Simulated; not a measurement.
# Na2WO4 (Fd-3m): H_O, q = +1, part 2 of 2

How does the lattice of Na2WO4 (Fd-3m) respond to H_O at charge +1, and which states lie at the filling edge? The model is a cell of 56 host atoms with 1 O taken out and 1 H put in.

Plane-wave PAW DFT, PBEsol; relaxation and single points of a defect supercell at fixed charge in a uniform background.

So far: Set-up; Geometry, PBEsol.

## Step 3: Single point on the relaxed structure

Level of this step: plane-wave PAW DFT, PBEsol; single point of a charged defect supercell on the structure relaxed with PBEsol; PAW set soft_1.

This run also reports how far each state near the gap is spread.

qp1.point/input.yaml

```yaml
crystal:
  checkpoint: "../qp1.relax_smeared.run"
  host: checkpoint
total_charge: 1
basis:
  ecutwfc: 420
  xc_grid: 2
hamiltonian:
  xc: pbesol
  pseudopotentials: { kind: paw, paw: { folder: soft_1 }, xc_functional: pbe }
kpoints:
  mp_grid: { grid: [1, 1, 1] }
scf:
  occupations: { method: fermi_dirac, width: 0.01 }
  max_iter: 60
output:
  forces: true
  eigenvalues: true
  charged_corrections:
    epsilon: 2.86
    static_epsilon: 6.1
    defect_position: [0.386724, 0.386724, 0.386724]
  eigenstates: { localisation: true }
  populations: true
  band_densities: [{ bands: [v1, v1] }, { bands: [c1, c1] }]
  write_density: true
  write_potential: true
  volumetric_format: npy
  elf: true
checkpoint:
  read: "../qp1.relax_smeared.run"
  write: "../qp1.point.run"
  compress: false
  write_wavefunctions: false
  write_every: 100000
```

On the command line:

```sh
> dft run input.yaml --threads 4 --pin off --max-ram 7536MiB --backend cpu --events-out ev --progress --plain --runs-dir out
```

Numbers of over 12 decimals in the logs are rounded to 6 here.

Log:

```text
[...]
crystal.checkpoint: the structure is that of <dir>, a `relax` run, at its step 8: its result, under pbesol at a charge of 1 e; 56 atoms read, 0 with a starting moment; crystal.structure_sha256 for this input is
[...]
Crystal: 56 atoms, lattice volume = 755.765 Å³
Basis set: ecut = 420 eV, 14771 PW (Γ), exchange–correlation on 128×128×128 points (8 copies of the dense FFT grid, shifted against one another)
Bands: 277, of which v1, the nominal top of the filled ones, is band 221 counted from 1 (220 counted from 0)
Symmetry: 1 space group operations
[...]
k-points: 1
[...]
SCF iter   1: F=—  HF=-123121.456934 eV  |F-HF|=—  |Δ(HF+E_count)|=         —  Δρ=3.94e-6  dr2=6.71e-8  ethr=4.80e-11  ⟨swp⟩=3.0  Hψ=432  notcnv=0
[...]
SCF iter   2: F=-123121.456935 eV  HF=-123121.456934 eV  |F-HF|=2.03e-8  |Δ(HF+E_count)|=   4.89e-8  Δρ=1.99e-6  dr2=1.91e-8  ethr=1.52e-11  ⟨swp⟩=7.0  Hψ=1408  notcnv=0
SCF 1 converged in 2 iterations: F = -123121.456935 eV  dr2 = 1.91e-8
[...]
SCF converged after 2 iterations
Free energy (F): -123121.456935 eV
[...]
Internal energy: -123121.456935 eV  (E = F + TS)
E sigma→0 (E₀):  -123121.456935 eV
Fermi energy:    6.123756 eV
[...]
--- Forces (eV/Å), atoms counted from 1 ---
  atom   1  Na     0.00014985     0.00012281    -0.00116159
  atom   2  Na     0.00068354     0.00013045    -0.00070836
  [... 2 atoms left out ...]
  atom   5  Na    -0.00014501     0.00058384     0.00064300
  [... 3 atoms left out ...]
  atom   9  Na     0.00031914    -0.00074141     0.00050876
  [... 14 atoms left out ...]
  atom  24  W      0.00113212    -0.00176270     0.00262943
  [... 1 atom left out ...]
  atom  26  O      0.00095756    -0.00225692    -0.00326641
  [... 7 atoms left out ...]
  atom  34  O     -0.00089158    -0.00197353     0.00155839
  [... 7 atoms left out ...]
  atom  42  O     -0.00197231    -0.00006935    -0.00045528
  [... 4 atoms left out ...]
  atom  47  O      0.00091870     0.00223289     0.00034847
  [... 4 atoms left out ...]
  atom  52  O      0.00199282     0.00084085    -0.00100879
  atom  53  H      0.00108382     0.00332368     0.00251997
  [... 3 atoms left out ...]
  max |Σ_I F_I| component: 7.24e-5 eV/Å
--- Charged-cell corrections in eV (Makov–Payne, q = +1.000 e, ε = 2.860 of the electrons, 6.100 with the ions) ---
[...]
E_corr1          = +0.784149  (monopole, q²α_M/2εL)
  F Makov-Payne    = n/a  (the rows are of the electrons' constant alone; dft place-levels tells what screens the charge)
[...]
--- Band table (eV) ---
[...]
--- Löwdin populations: 56 sites ---
  site symbol       q [e]
     0     Na      8.2668
     1     Na      8.2656
  [... 2 atoms left out ...]
     4     Na      8.2668
  [... 3 atoms left out ...]
     8     Na      8.2668
  [... 14 atoms left out ...]
    23      W     12.3983
  [... 1 atom left out ...]
    25      O      6.7354
  [... 7 atoms left out ...]
    33      O      6.7354
  [... 7 atoms left out ...]
    41      O      6.6101
  [... 4 atoms left out ...]
    46      O      6.6101
  [... 4 atoms left out ...]
    51      O      6.6101
    52      H      1.2184
  [... 3 atoms left out ...]
  spilling = 0.004608 (of n_electrons = 442.000000)
--- Band densities, each state counted as filled ---
  window                                       electrons  max residual (eV)  cut levels
  bands: [v1, v1]                               2.000000            5.8e-10           0
  bands: [c1, c1]                               2.000000             3.9e-5           1
```

Run time: 4.4 s. Hardware: 4 threads of Arm Neoverse V1, shared host; peak memory 0.89 GiB.

States next to the filling edge at the first k-point, on the run's own zero (eigenstates.tsv). The participation number counts the atoms that a state is spread over, of 56; bands count from 0.

```
spin  band  energy (eV)  occupation  participation  largest share on  share
both   215        4.173        2.00           14.1               O27   0.12
both   216        4.183        2.00           15.4               O40   0.12
both   217        4.183        2.00           15.4               O40   0.12
both   218        4.239        2.00           22.6               O55   0.07
both   219        4.239        2.00           22.6               O54   0.07
both   220        4.247        2.00           22.3               O44   0.06
both   221        8.000        0.00            3.7               W24   0.46
both   222        8.001        0.00            3.7               W24   0.46
both   223        8.912        0.00            8.6               W24   0.27
both   224        9.371        0.00           48.5               W19   0.04
both   225        9.516        0.00            7.8               W19   0.31
```

Under PBEsol at the zone centre alone, the highest filled state is spread over 22 of 56 atoms, and the lowest empty one, 3.75 eV above it, is spread over 4 of 56 atoms.

Valence electrons by atom (Löwdin), nearest atoms first, with the excess over far atoms of the same element, which can also hold differences between inequivalent host sites (the log counts sites from 0):

```
atom  distance from the centre (Å)  electrons  excess
 H53                          0.19      1.218       -
 W24                          1.93     12.398   0.140
 Na1                          2.57      8.267   0.001
 Na9                          2.57      8.267   0.001
 Na5                          2.58      8.267   0.001
 O42                          2.96      6.610  -0.116
 O52                          2.96      6.610  -0.116
 O47                          2.97      6.610  -0.116
```

Smooth density of the highest filled band in the ac plane at fractional y = 0.387, through the centre, with atoms of Na and O and H within 0.45 Å of it.

Values in units of 1e-2 Å⁻³, 13 rows by 16 columns, each cell a mean:
```
0.0 0.0 0.1 0.1 0.0 0.1 0.0 0.0 0.0 0.0 0.0 0.0 0.0 0.1 0.1 0.0
0.0 0.0 0.0 0.0 0.2 1.1 0.3 0.1 0.0 0.0 0.0 0.0 0.0 0.1 0.2 0.1
0.0 0.0 0.1 0.0 0.1 0.4 0.1 0.0 0.0 0.0 0.0 0.0 0.0 0.0 0.0 0.0
0.2 1.0 1.0 0.1 0.0 0.0 0.0 0.0 0.0 0.1 0.0 0.0 0.0 0.0 0.0 0.0
0.4 3.3 5.1 1.9 0.2 0.0 0.0 0.0 0.1 0.5 0.3 0.0 0.0 0.0 0.0 0.0
0.1 0.1 3.3 2.2 0.3 0.0 0.0 0.0 0.0 0.1 0.4 0.1 0.0 0.0 0.0 0.0
0.0 0.0 0.2 0.2 0.0 0.0 0.0 0.0 0.0 0.0 0.0 0.0 0.0 0.0 0.0 0.0
0.0 0.0 0.0 0.0 0.0 0.0 0.0 0.0 0.0 0.0 0.0 0.0 0.0 0.2 0.1 0.0
0.0 0.0 0.0 0.0 0.0 0.0 0.0 0.0 0.0 0.0 0.0 0.0 0.1 1.0 0.6 0.0
0.1 0.2 0.1 0.0 0.0 0.0 0.0 0.0 0.2 0.6 0.4 0.0 0.1 0.1 0.1 0.0
0.9 4.4 1.0 0.1 0.0 0.0 0.0 0.1 0.6 5.2 2.8 0.4 0.1 0.0 0.0 0.1
1.0 6.1 7.9 1.3 0.1 0.0 0.0 0.0 0.2 1.0 5.1 1.8 0.2 0.0 0.0 0.1
0.0 0.7 2.3 0.6 0.1 0.0 0.0 0.0 0.0 0.1 0.6 0.3 0.1 0.0 0.0 0.0
```
Columns run along a (9.1 Å), rows up along c (9.1 Å). Atoms in or near the plane, at fractional coordinates: Na at (0.11, 0.37), Na at (0.63, 0.88), Na at (0.37, 0.11), Na at (0.88, 0.63), O at (0.14, 0.63), O at (0.63, 0.14), O at (0.37, 0.85), O at (0.85, 0.37), O at (0.11, 0.11), O at (0.62, 0.62), H at (0.40, 0.40), O at (0.89, 0.89).

Smooth density of the lowest empty band in the ac plane at fractional y = 0.387, through the centre, with atoms of Na and O and H within 0.45 Å of it.

Ten steps, logarithmic in the rise over the least value, from '_' (0.00 Å⁻³) to '@' (0.17 Å⁻³), each cell a mean:
```
____________________________________________________
____________________________________________________
__________________..________________________________
__________________----..____________________________
__________________::::..____________________________
______________________________......________________
____________________________..::--::....____________
____........____..::::::....--++**==--..____________
____..::==::__..::--==----::==%%@@##==::____________
______..--::__..--==++**++==--%%@@##--..____________
________..____::==++####%%%%++--++==::..____________
____________..::==**##%%@@@@%%++::....______________
____________..::==++**##%%@@%%**--..________________
____________..::------++##%%##**==::..____....______
____________..........==**##**++==::..__..--::______
__________________..::--++++++==--::..____::....____
__________________....::--==----::..________________
____________________....::::....____________________
______________________....______..__________________
______________________________--==::________________
______________________________::--::________________
________________________________..::________________
____________________________________________________
____________________________________________________
```
Columns run along a (9.1 Å), rows up along c (9.1 Å). Atoms in or near the plane, at fractional coordinates: Na at (0.11, 0.37), Na at (0.63, 0.88), Na at (0.37, 0.11), Na at (0.88, 0.63), O at (0.14, 0.63), O at (0.63, 0.14), O at (0.37, 0.85), O at (0.85, 0.37), O at (0.11, 0.11), O at (0.62, 0.62), H at (0.40, 0.40), O at (0.89, 0.89).

Electrostatic potential energy in the ac plane at fractional y = 0.387, through the centre, with atoms of Na and O and H within 0.45 Å of it. With pseudopotentials it is smooth inside the atoms' cores, unlike the true potential.

Ten even steps from '0' (-49 eV) to '9' (11 eV), each cell a mean:
```
77899999999999987899998777
88999999977999841279983247
99999999533799710059962137
99999998422699830279984359
99999998645899986789999899
99999888889999999999999999
99998888999999999999998889
99744799999999865799972158
99522599999999621389840028
99633699999998621389961038
99988999999888765799987689
99999999999877889999999999
99889999999888889999999999
97337999985688899999975799
83003899974699999999832389
84004899998899999999732489
98558999999999999998876799
99999999999999999988899999
99999999999999987888899999
99657999856899853479999999
96214898400589832379999999
86214898200489964599999998
77557999623799999999999988
67899999988999999999999987
```
Columns run along a (9.1 Å; values clipped at the 3rd and 97th percentile), rows up along c (9.1 Å). Atoms in or near the plane, at fractional coordinates: Na at (0.11, 0.37), Na at (0.63, 0.88), Na at (0.37, 0.11), Na at (0.88, 0.63), O at (0.14, 0.63), O at (0.63, 0.14), O at (0.37, 0.85), O at (0.85, 0.37), O at (0.11, 0.11), O at (0.62, 0.62), H at (0.40, 0.40), O at (0.89, 0.89).

From the caveats of place-levels on the PBEsol run of this state at the zone centre alone, each cut to its opening words:

- charge +1: its only k-point is the zone centre, where a defect's energies can be off by tenths of an eV or more

## Step 4: Summary of results

| Property | Result |
| --- | --- |
| charge | +1 |
| total moment | none, the run has no spin polarisation |
| energy gained in the first finished relaxation of this state as set up | 1.78 eV, from the randomly displaced start |
| largest displacement from the ideal sites | 0.20 Å |
| neighbours of H53 | W 1.74, Na 2.70, Na 2.70, Na 2.70, O 2.81, O 2.81, O 2.81 Å |
| correction by place-levels, image charge and alignment (PBEsol) | 0.26 eV |
| move of H53 off its site | 0.19 Å |
| highest filled state at the first k-point | spread over 22 of 56 atoms |
| lowest empty state at the first k-point | 3.75 eV above it, spread over 4 of 56 atoms |

What this shows: At charge +1 the cell relaxes by 1.78 eV from its start (a figure that depends in part on that start) in its first finished relaxation; after the last one (PBEsol) atoms stand up to 0.20 Å from the ideal sites; at the first k-point the highest filled state is spread over 22 of 56 atoms and the lowest empty one lies 3.75 eV above it. place-levels (PBEsol) holds charge +1 at 0 μB, and puts (+1/−1) at 3.94 eV above the valence top, with a gap of 4.98 eV. The energy fell by 1.781 eV from the randomly displaced start; against the sites as typed, Na5 ends farthest off, by 0.20 Å, once the mean shift is taken out. Against a neutral run at the same places, place-levels reads the difference in charge as narrow (1.31 Å where it is widest against the cell, wide from 1.58 Å); the carrier so read can be that of either run. Keep in mind: sampling at the zone centre alone can move energies of charged and open-shell states by tenths of an eV or more in cells of this size; PBEsol makes the gap too small and tends to spread out bound carriers; spin–orbit coupling, which can matter with heavy atoms, is left out.

[Logs are printed without paths, hosts, clocks, repeated set-up lines and the standing remarks that a program may print on its own settings, such as how far it seeks lower states.]

[Hosts, paths, dates, database ids (printed as entryN), source tags and the programs' standing remarks are cut or masked in the printed files.]

[A defect's name tells the site on which it was built; relaxed atoms can leave that site.]

[For some hosts the program warned that the k-mesh of the response run may be too coarse for force constants and the static dielectric constant; such warnings are not shown here.]
